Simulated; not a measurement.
**Be with Ti on a Be site: unfolded bands**

Wanted: the spectral function A(k,E) of Be with Ti on a Be site along the parent's path.

Program: an electronic-structure code. Level of theory: DFT, PBE, plane-wave PAW, default files, scalar-relativistic. Results are calculated unless marked as measured.

## 1. The host crystal

Symmetry: P6_3/mmc, No. 194, hexagonal system. The conventional cell has a = 2.285 Å, b = 2.285 Å, c = 3.584 Å, α = 90.00°, β = 90.00°, γ = 120.00°. Nearest to Be lie 12 Be at 2.23 to 2.29 Å.

## 2. The host crystal

The perfect host is the reference for the supercell.

The input, input.yaml:

```yaml
crystal:
  lattice:
    - [2.2853, 0.0, 0.0]
    - [-1.14265, 1.9791278553, 0.0]
    - [0.0, 0.0, 3.5842]
  atoms:
    - { symbol: Be, position: [0.6666666667, 0.3333333333, 0.75] }
    - { symbol: Be, position: [0.3333333333, 0.6666666667, 0.25] }
kpoints:
  mp_grid: { grid: [12, 12, 6] }
scf:
  occupations: { method: fermi_dirac, width: 0.05 }
  n_extra_bands: 4
hamiltonian:
  xc: pbe
  pseudopotentials: { kind: paw }
output:
  forces: true
  stress: true
```

Command:

```console
dft run input.yaml --threads 2 --pin off --max-ram 6144MiB --backend cpu --events-out ev --progress --plain --runs-dir out
```

Numbers of over 12 decimals in the logs are rounded to 6 here.

What it wrote:

```text
scf.n_extra_bands = 4 over 2 filled bands (N_el = 4.0): the run solves 6 bands
Engine: dft, aarch64-unknown-linux-gnu
Pseudopotentials: kind: paw
Pseudopotential: Be, paw, valence charge 2, recommended cutoff 420 eV (normal), Be.paw
Functional definition: PBE
  parameter kappa = 0.804
  parameter beta = 0.066725
  exchange = pbe_x(kappa = kappa, mu = beta*pi^2/3)
  correlation = pbe_c(beta = beta)
Crystal: 2 atoms, lattice volume = 16.211 Å³
Basis set: ecut = 420 eV, 311 PW (Γ), exchange–correlation on 32×32×48 points (8 copies of the dense FFT grid, shifted against one another)
Bands: 6, of which v1, the nominal top of the filled ones, is band 2 counted from 1 (1 counted from 0)
Symmetry: 24 space group operations
Space group: P63/mmc (ITA 194), of the structure as read, at distance tolerance 2.5e-5 Å
k-points: 76 of 864
Non-local potential: Be, projectors of the file, l = 0: 2, l = 1: 2, l = 2: 1
PAW form: soft (Blöchl's): semilocal exchange-correlation on the pseudo side does not see the compensation charge
PAW one-centre angular grid: Be, 110 points (default); XC on 64 Gauss nodes
Initial density: superposition of atomic densities (neutral atoms: chi_scale 0, normalization atom), corrected by the library's trained network
Initial wavefunctions: pseudopotential atomic-orbital guess
Functional: x = pbe(κ = 0.804, μ = 0.219515), c = pbe(β = 0.066725)
SCF iter   1: F=—  HF=-185.527768 eV  |F-HF|=—  |Δ(HF+E_count)|=         —  Δρ=1.31e-3  dr2=2.02e-4  ethr=1.77e-3  ⟨swp⟩=5.4  Hψ=4093  notcnv=0
preconditioner: auto → none  [insulator: Δε(μ)=0.111 eV  Ē_g=12.666 eV  σ=0.050 eV  W_gap=0.50  n_scr=2 (ndim 8)  ℏωp=18.4 eV  f_vac=0.000  D(μ)=0.20/eV (n_scr^D=0)  ε∞_Penn≈3.1]
SCF iter   2: F=—  HF=-185.527772 eV  |F-HF|=—  |Δ(HF+E_count)|=   4.74e-6  Δρ=6.35e-4  dr2=4.65e-5  ethr=5.04e-6  ⟨swp⟩=1.3  Hψ=1093  notcnv=0
SCF iter   3: F=—  HF=-185.527837 eV  |F-HF|=—  |Δ(HF+E_count)|=   6.51e-5  Δρ=1.61e-5  dr2=2.49e-8  ethr=1.16e-6  ⟨swp⟩=1.0  Hψ=456  notcnv=0
iter 4 did not close the SCF: its close was put off for the readings that it lacked (scf_convergence_deferred on its scf_iter line)
SCF iter   4: F=-185.527837 eV  HF=-185.527837 eV  |F-HF|=7.29e-11  |Δ(HF+E_count)|=   2.34e-8  Δρ=2.05e-6  dr2=4.76e-10  ethr=6.23e-10  ⟨swp⟩=2.3  Hψ=610  notcnv=0
iter 5 did not close the SCF: its close was put off for the readings that it lacked (scf_convergence_deferred on its scf_iter line)
SCF iter   5: F=-185.527837 eV  HF=-185.527837 eV  |F-HF|=6.82e-13  |Δ(HF+E_count)|=  6.49e-11  Δρ=2.12e-7  dr2=4.36e-12  ethr=1.19e-11  ⟨swp⟩=1.0  Hψ=457  notcnv=0
SCF iter   6: F=-185.527837 eV  HF=-185.527837 eV  |F-HF|=2.84e-14  |Δ(HF+E_count)|=  1.02e-12  Δρ=1.10e-8  dr2=1.12e-14  ethr=1.00e-12  ⟨swp⟩=1.0  Hψ=1140  notcnv=0
SCF 1 converged in 6 iterations: F = -185.527837 eV  dr2 = 1.12e-14
  greatest PAW one-centre occupation: 0.355 electrons in one spin orbital (limit 2), on the Be atom at site 1 (counted from 0), in its partial waves of l = 0
SCF converged after 6 iterations
Free energy (F): -185.527837 eV
Harris-Foulkes:  -185.527837 eV  (|F-HF|=2.84e-14)
Internal energy: -185.526353 eV  (E = F + TS)
E sigma→0 (E₀):  -185.527095 eV
Entropy (-TS):   -0.001484 eV (-0.742 meV/atom)
Fermi energy:    8.328175 eV
--- Per-component energies (eV) ---
  E_band       = 11.647348
  E_kinetic    = 41.421026
  E_local      = 5.463492  (includes V_loc(G=0)·N_el)
  E_nonlocal   = 8.771672
  E_hartree    = 0.079755
  E_xc         = -39.363033
  E_vxc        = -41.352915  (∫ρ·V_xc dr)
  E_paw        = -119.104061  (= ΣΔE_a)
  E_vpaw       = -2.815434  (= ΣTr[D̂ρ^β])
  E_aug_tail   = -0.000001  (compensation charges beyond the density's cutoff)
  E_ewald      = -82.795202
  E_smearing   = -0.001484  (= −TS)
  E_closure    = 0.000000  (closes the sum)
  Σ components = -185.527837   (vs F -185.527837, Δ=0.00e0)
--- Forces (eV/Å), atoms counted from 1 ---
  atom   1  Be    -0.00000000     0.00000000     0.00000000
  atom   2  Be     0.00000000    -0.00000000     0.00000000
  max |Σ_I F_I| component: 3.70e-17 eV/Å
--- Stress (GPa, compression-positive) ---
       -3.246305       0.000000       0.000000
       -0.000000      -3.246305       0.000000
        0.000000       0.000000      -2.332063
  P = ⅓ Tr σ = -2.9416 GPa (-29.416 kbar)
```

It took 0.43 s on 2 threads of Arm Neoverse V1, shared host; peak memory 0.24 GiB.

This step gave:

| Item | Value |
| --- | --- |
| free energy | -185.5278 eV |
| energy at zero smearing | -185.5271 eV |
| smearing term TS | 0.001484 eV |
| Fermi energy | 8.328 eV |
| symmetry operations | 24 |
| pressure | -2.942 GPa |

At -2.9 GPa the cell is away from the equilibrium volume of this level: left free, it would shrink.

## 3. Relaxation

System of this step: TiBe23. The cell holds 24 atoms: 23 Be and 1 Ti. Its edges and angles: a = 5.808 Å, b = 5.808 Å, c = 5.808 Å, α = 94.1°, β = 94.1°, γ = 85.9°. It derives from Be. How the cell was made: dopant; site: Be; dopant: Ti. Nearest the centre at fractional (0.583, 0.917, 0.750): Ti14 at 0.00 Å, Be11 at 2.23 Å, Be9 at 2.23 Å, Be5 at 2.23 Å, Be1 at 2.23 Å, Be12 at 2.23 Å, Be2 at 2.23 Å, Be18 at 2.29 Å.

Atoms near a foreign or missing neighbour move off the ideal sites, so they are relaxed first.

The input, input.yaml:

```yaml
crystal:
  lattice:
    - [-4.5706, 0.0, -3.5842]
    - [2.2853, -3.9582557106, -3.5842]
    - [-2.2853, -3.9582557106, 3.5842]
  atoms:
    - { symbol: Be, position: [0.4166666667, 0.5833333334, 0.75] }
    - { symbol: Be, position: [0.25, 0.9166666667, 0.9166666667] }
    - { symbol: Be, position: [0.75, 0.4166666667, 0.9166666667] }
    - { symbol: Be, position: [0.25, 0.4166666667, 0.4166666667] }
    - { symbol: Be, position: [0.9166666667, 0.0833333334, 0.75] }
    - { symbol: Be, position: [0.4166666667, 0.0833333334, 0.25] }
    - { symbol: Be, position: [0.0833333333, 0.75, 0.5833333333] }
    - { symbol: Be, position: [0.9166666667, 0.5833333334, 0.25] }
    - { symbol: Be, position: [0.5833333333, 0.25, 0.5833333333] }
    - { symbol: Be, position: [0.0833333333, 0.25, 0.0833333333] }
    - { symbol: Be, position: [0.75, 0.9166666667, 0.4166666667] }
    - { symbol: Be, position: [0.5833333333, 0.75, 0.0833333333] }
    - { symbol: Be, position: [0.75, 0.5833333333, 0.5833333333] }
    - { symbol: Ti, position: [0.5833333334, 0.9166666667, 0.75] }
    - { symbol: Be, position: [0.0833333334, 0.4166666667, 0.75] }
    - { symbol: Be, position: [0.5833333334, 0.4166666667, 0.25] }
    - { symbol: Be, position: [0.25, 0.0833333333, 0.5833333333] }
    - { symbol: Be, position: [0.75, 0.0833333333, 0.0833333333] }
    - { symbol: Be, position: [0.4166666667, 0.75, 0.4166666667] }
    - { symbol: Be, position: [0.25, 0.5833333333, 0.0833333333] }
    - { symbol: Be, position: [0.9166666667, 0.25, 0.4166666667] }
    - { symbol: Be, position: [0.4166666667, 0.25, 0.9166666667] }
    - { symbol: Be, position: [0.0833333334, 0.9166666667, 0.25] }
    - { symbol: Be, position: [0.9166666667, 0.75, 0.9166666667] }
kpoints:
  mp_grid: { grid: [6, 6, 6] }
scf:
  occupations: { method: fermi_dirac, width: 0.05 }
  n_extra_bands: 25
hamiltonian:
  xc: pbe
  pseudopotentials: { kind: paw }
output:
  forces: true
relax:
  f_tol: 0.04
  max_steps: 40
```

What it wrote:

```text
[...]
Crystal: 24 atoms, lattice volume = 194.532 Å³
Basis set: ecut = 420 eV, 3785 PW (Γ), exchange–correlation on 80×80×80 points (8 copies of the dense FFT grid, shifted against one another)
Bands: 54, of which v1, the nominal top of the filled ones, is band 29 counted from 1 (28 counted from 0)
Symmetry: 6 space group operations
[...]
k-points: 32 of 216 (time reversal used)
[...]
SCF iter   1: F=—  HF=-4629.894151 eV  |F-HF|=—  |Δ(HF+E_count)|=         —  Δρ=7.56e-3  dr2=2.42e-1  ethr=1.77e-3  ⟨swp⟩=8.1  Hψ=10547  notcnv=0  defer=281
[...]
SCF iter   6: F=-4629.864437 eV  HF=-4629.864437 eV  |F-HF|=3.43e-9  |Δ(HF+E_count)|=   5.48e-9  Δρ=1.22e-6  dr2=4.43e-9  ethr=1.98e-10  ⟨swp⟩=1.0  Hψ=3928  notcnv=0
SCF 1 converged in 6 iterations: F = -4629.864437 eV  dr2 = 4.43e-9
[...]
relax step   1: F+E_penalty+E_count = -4629.86443726 eV  Δ(F+E_penalty+E_count) = +0.000e0 eV  max|allowed force component| = 1.026e0 eV/Å  Δτ_max = 0.0000 Å  (6 SCF iters, dr2 threshold 4.00e-5 eV, accepted)
[...]
SCF iter   1: F=—  HF=-4630.834224 eV  |F-HF|=—  |Δ(HF+E_count)|=         —  Δρ=1.76e-2  dr2=2.35e0  ethr=3.10e-3  ⟨swp⟩=4.3  Hψ=5034  notcnv=0  defer=214
[...]
SCF iter   6: F=-4630.570537 eV  HF=-4630.570537 eV  |F-HF|=4.54e-8  |Δ(HF+E_count)|=   1.67e-7  Δρ=6.04e-6  dr2=6.37e-8  ethr=1.83e-9  ⟨swp⟩=1.0  Hψ=4084  notcnv=0
SCF 2 converged in 6 iterations: F = -4630.570537 eV  dr2 = 6.37e-8
relax step   2: F+E_penalty+E_count = -4630.57053681 eV  Δ(F+E_penalty+E_count) = -7.061e-1 eV  max|allowed force component| = 4.004e-1 eV/Å  Δτ_max = 0.0725 Å  (6 SCF iters, dr2 threshold 6.58e-5 eV, accepted)
iter 1 solved again at ethr=2.04e-3 eV; its pass at ethr=3.10e-3 eV (dr2=1.18e0 eV) is discarded
[...]
SCF iter   6: F=-4630.681936 eV  HF=-4630.681936 eV  |F-HF|=1.38e-8  |Δ(HF+E_count)|=   8.77e-8  Δρ=3.46e-6  dr2=1.95e-8  ethr=6.52e-10  ⟨swp⟩=1.0  Hψ=4082  notcnv=0
SCF 3 converged in 6 iterations: F = -4630.681936 eV  dr2 = 1.95e-8
relax step   3: F+E_penalty+E_count = -4630.68193631 eV  Δ(F+E_penalty+E_count) = -1.114e-1 eV  max|allowed force component| = 2.631e-1 eV/Å  Δτ_max = 0.1109 Å  (6 SCF iters, dr2 threshold 1.00e-5 eV, accepted)
[...]
relax step   4: F+E_penalty+E_count = -4630.72580846 eV  Δ(F+E_penalty+E_count) = -4.387e-2 eV  max|allowed force component| = 2.231e-2 eV/Å  Δτ_max = 0.0568 Å  (6 SCF iters, dr2 threshold 1.05e-5 eV, accepted)
[...]
SCF iter   6: F=-4630.725808 eV  HF=-4630.725808 eV  |F-HF|=1.82e-12  |Δ(HF+E_count)|=  1.82e-12  Δρ=2.73e-9  dr2=1.42e-14  ethr=1.00e-12  ⟨swp⟩=1.0  Hψ=3145  notcnv=0
SCF 5 converged in 6 iterations: F = -4630.725808 eV  dr2 = 1.42e-14
relax step   5: F+E_penalty+E_count = -4630.72580846 eV  Δ(F+E_penalty+E_count) = -1.564e-10 eV  max|allowed force component| = 2.231e-2 eV/Å  Δτ_max = 0.0000 Å  (6 SCF iters, accepted)
SCF converged after 6 iterations
Free energy (F): -4630.725808 eV
[...]
Internal energy: -4630.671572 eV  (E = F + TS)
E sigma→0 (E₀):  -4630.698690 eV
Entropy (-TS):   -0.054236 eV (-2.260 meV/atom)
Fermi energy:    8.734247 eV
[...]
--- Forces (eV/Å), atoms counted from 1 ---
  atom   1  Be     0.01631025    -0.00878042    -0.00327713
  atom   2  Be    -0.01575919    -0.00973488    -0.00327713
  atom   3  Be     0.01932483     0.01115720     0.00000000
  atom   4  Be    -0.00707463    -0.00408454     0.00000000
  atom   5  Be     0.01575919    -0.00973488     0.00327713
  atom   6  Be    -0.01932483     0.01115720     0.00000000
  atom   7  Be    -0.00000000    -0.02231439    -0.00000000
  atom   8  Be     0.00707463    -0.00408454     0.00000000
  atom   9  Be     0.00055106     0.01851530     0.00327713
  atom  10  Be     0.00000000     0.00816908     0.00000000
  atom  11  Be    -0.01631025    -0.00878042     0.00327713
  atom  12  Be    -0.00055106     0.01851530    -0.00327713
  atom  13  Be    -0.00954134    -0.01994762    -0.00227814
  atom  14  Ti     0.00000000    -0.00000000     0.00000000
  atom  15  Be     0.00229922    -0.00132746    -0.00000000
  atom  16  Be    -0.00000000     0.00265492    -0.00000000
  atom  17  Be    -0.01250448     0.01823685    -0.00227814
  atom  18  Be     0.02204582     0.00171077    -0.00227814
  atom  19  Be     0.00954134    -0.01994762     0.00227814
  atom  20  Be    -0.00000000     0.00000000    -0.00257749
  atom  21  Be     0.00000000     0.00000000     0.00257749
  atom  22  Be    -0.02204582     0.00171077     0.00227814
  atom  23  Be    -0.00229922    -0.00132746    -0.00000000
  atom  24  Be     0.01250448     0.01823685     0.00227814
  max |Σ_I F_I| component: 4.16e-17 eV/Å
--- Relaxed structure (5 steps of the walk, 5 accepted, 0 SCFs on fresh bases) ---
  F+E_penalty+E_count = -4630.72580846 eV   max|allowed force component| = 2.231e-2 eV/Å
  atoms:
    - { symbol: Be, position: [0.398266, 0.573969, 0.744850] }
    - { symbol: Be, position: [0.240635, 0.921817, 0.935068] }
    - { symbol: Be, position: [0.735505, 0.416667, 0.902171] }
    - { symbol: Be, position: [0.240398, 0.416667, 0.407064] }
    - { symbol: Be, position: [0.926031, 0.101734, 0.755150] }
    - { symbol: Be, position: [0.431162, 0.068838, 0.250000] }
    - { symbol: Be, position: [0.083333, 0.764495, 0.597829] }
    - { symbol: Be, position: [0.926269, 0.573731, 0.25] }
    - { symbol: Be, position: [0.578183, 0.259365, 0.564932] }
    - { symbol: Be, position: [0.083333, 0.259602, 0.092936] }
    - { symbol: Be, position: [0.768401, 0.911517, 0.407302] }
    - { symbol: Be, position: [0.588483, 0.731599, 0.092698] }
    - { symbol: Be, position: [0.750531, 0.575018, 0.564241] }
    - { symbol: Ti, position: [0.583333, 0.916667, 0.75] }
    - { symbol: Be, position: [0.077293, 0.422707, 0.750000] }
    - { symbol: Be, position: [0.583333, 0.410626, 0.243959] }
    - { symbol: Be, position: [0.241685, 0.102425, 0.582802] }
    - { symbol: Be, position: [0.769092, 0.083865, 0.091649] }
    - { symbol: Be, position: [0.416135, 0.730908, 0.408351] }
    - { symbol: Be, position: [0.249489, 0.582822, 0.083844] }
    - { symbol: Be, position: [0.917178, 0.250511, 0.416156] }
    - { symbol: Be, position: [0.397575, 0.258315, 0.917198] }
    - { symbol: Be, position: [0.089374, 0.916667, 0.256041] }
    - { symbol: Be, position: [0.924982, 0.749469, 0.935759] }
```

Elapsed: 69 s, on 2 threads; peak memory 0.58 GiB.

Step by step:

```csv
step,energy less that of the first step (eV),largest force component (eV/Å)
1,0.0000,1.0258
2,-0.7061,0.4004
3,-0.8175,0.2631
4,-0.8614,0.0223
5,-0.8614,0.0223
```

Forces are held to the 6 operations that the run works with; a distortion that breaks them can't arise in this run.

The atoms that moved most (Å):

```csv
atom,dx,dy,dz,length
Be1,0.074,0.057,0.081,0.124
Be12,-0.087,0.036,0.081,0.124
Be11,-0.074,0.057,-0.081,0.124
Be2,0.013,-0.093,0.081,0.124
Be9,0.087,0.036,-0.081,0.124
Be5,-0.013,-0.093,-0.081,0.124
Be22,0.105,-0.035,0.041,0.118
Be17,0.083,-0.073,-0.041,0.118
```

This step gave:

```yaml
free_energy: -4630.7258 eV
energy_at_zero_smearing: -4630.6987 eV
smearing_term_ts: 0.05424 eV
fermi_energy: 8.734 eV
symmetry_operations: 6
```

The relaxation ends 36 meV an atom lower, with a largest force component of 0.022 eV/Å.

[end of part 1 of 3]

[Logs are printed without paths, hosts, clocks, repeated set-up lines and the standing remarks that a program may print on its own settings, such as how far it seeks lower states.]

[Hosts, paths, dates, database ids (printed as entryN), source tags and the programs' standing remarks are cut or masked in the printed files.]

[Maps of the electrostatic potential energy from the program leave out the sawtooth potential of an applied field or a dipole correction, so their vacuum need not be flat; work functions include it.]
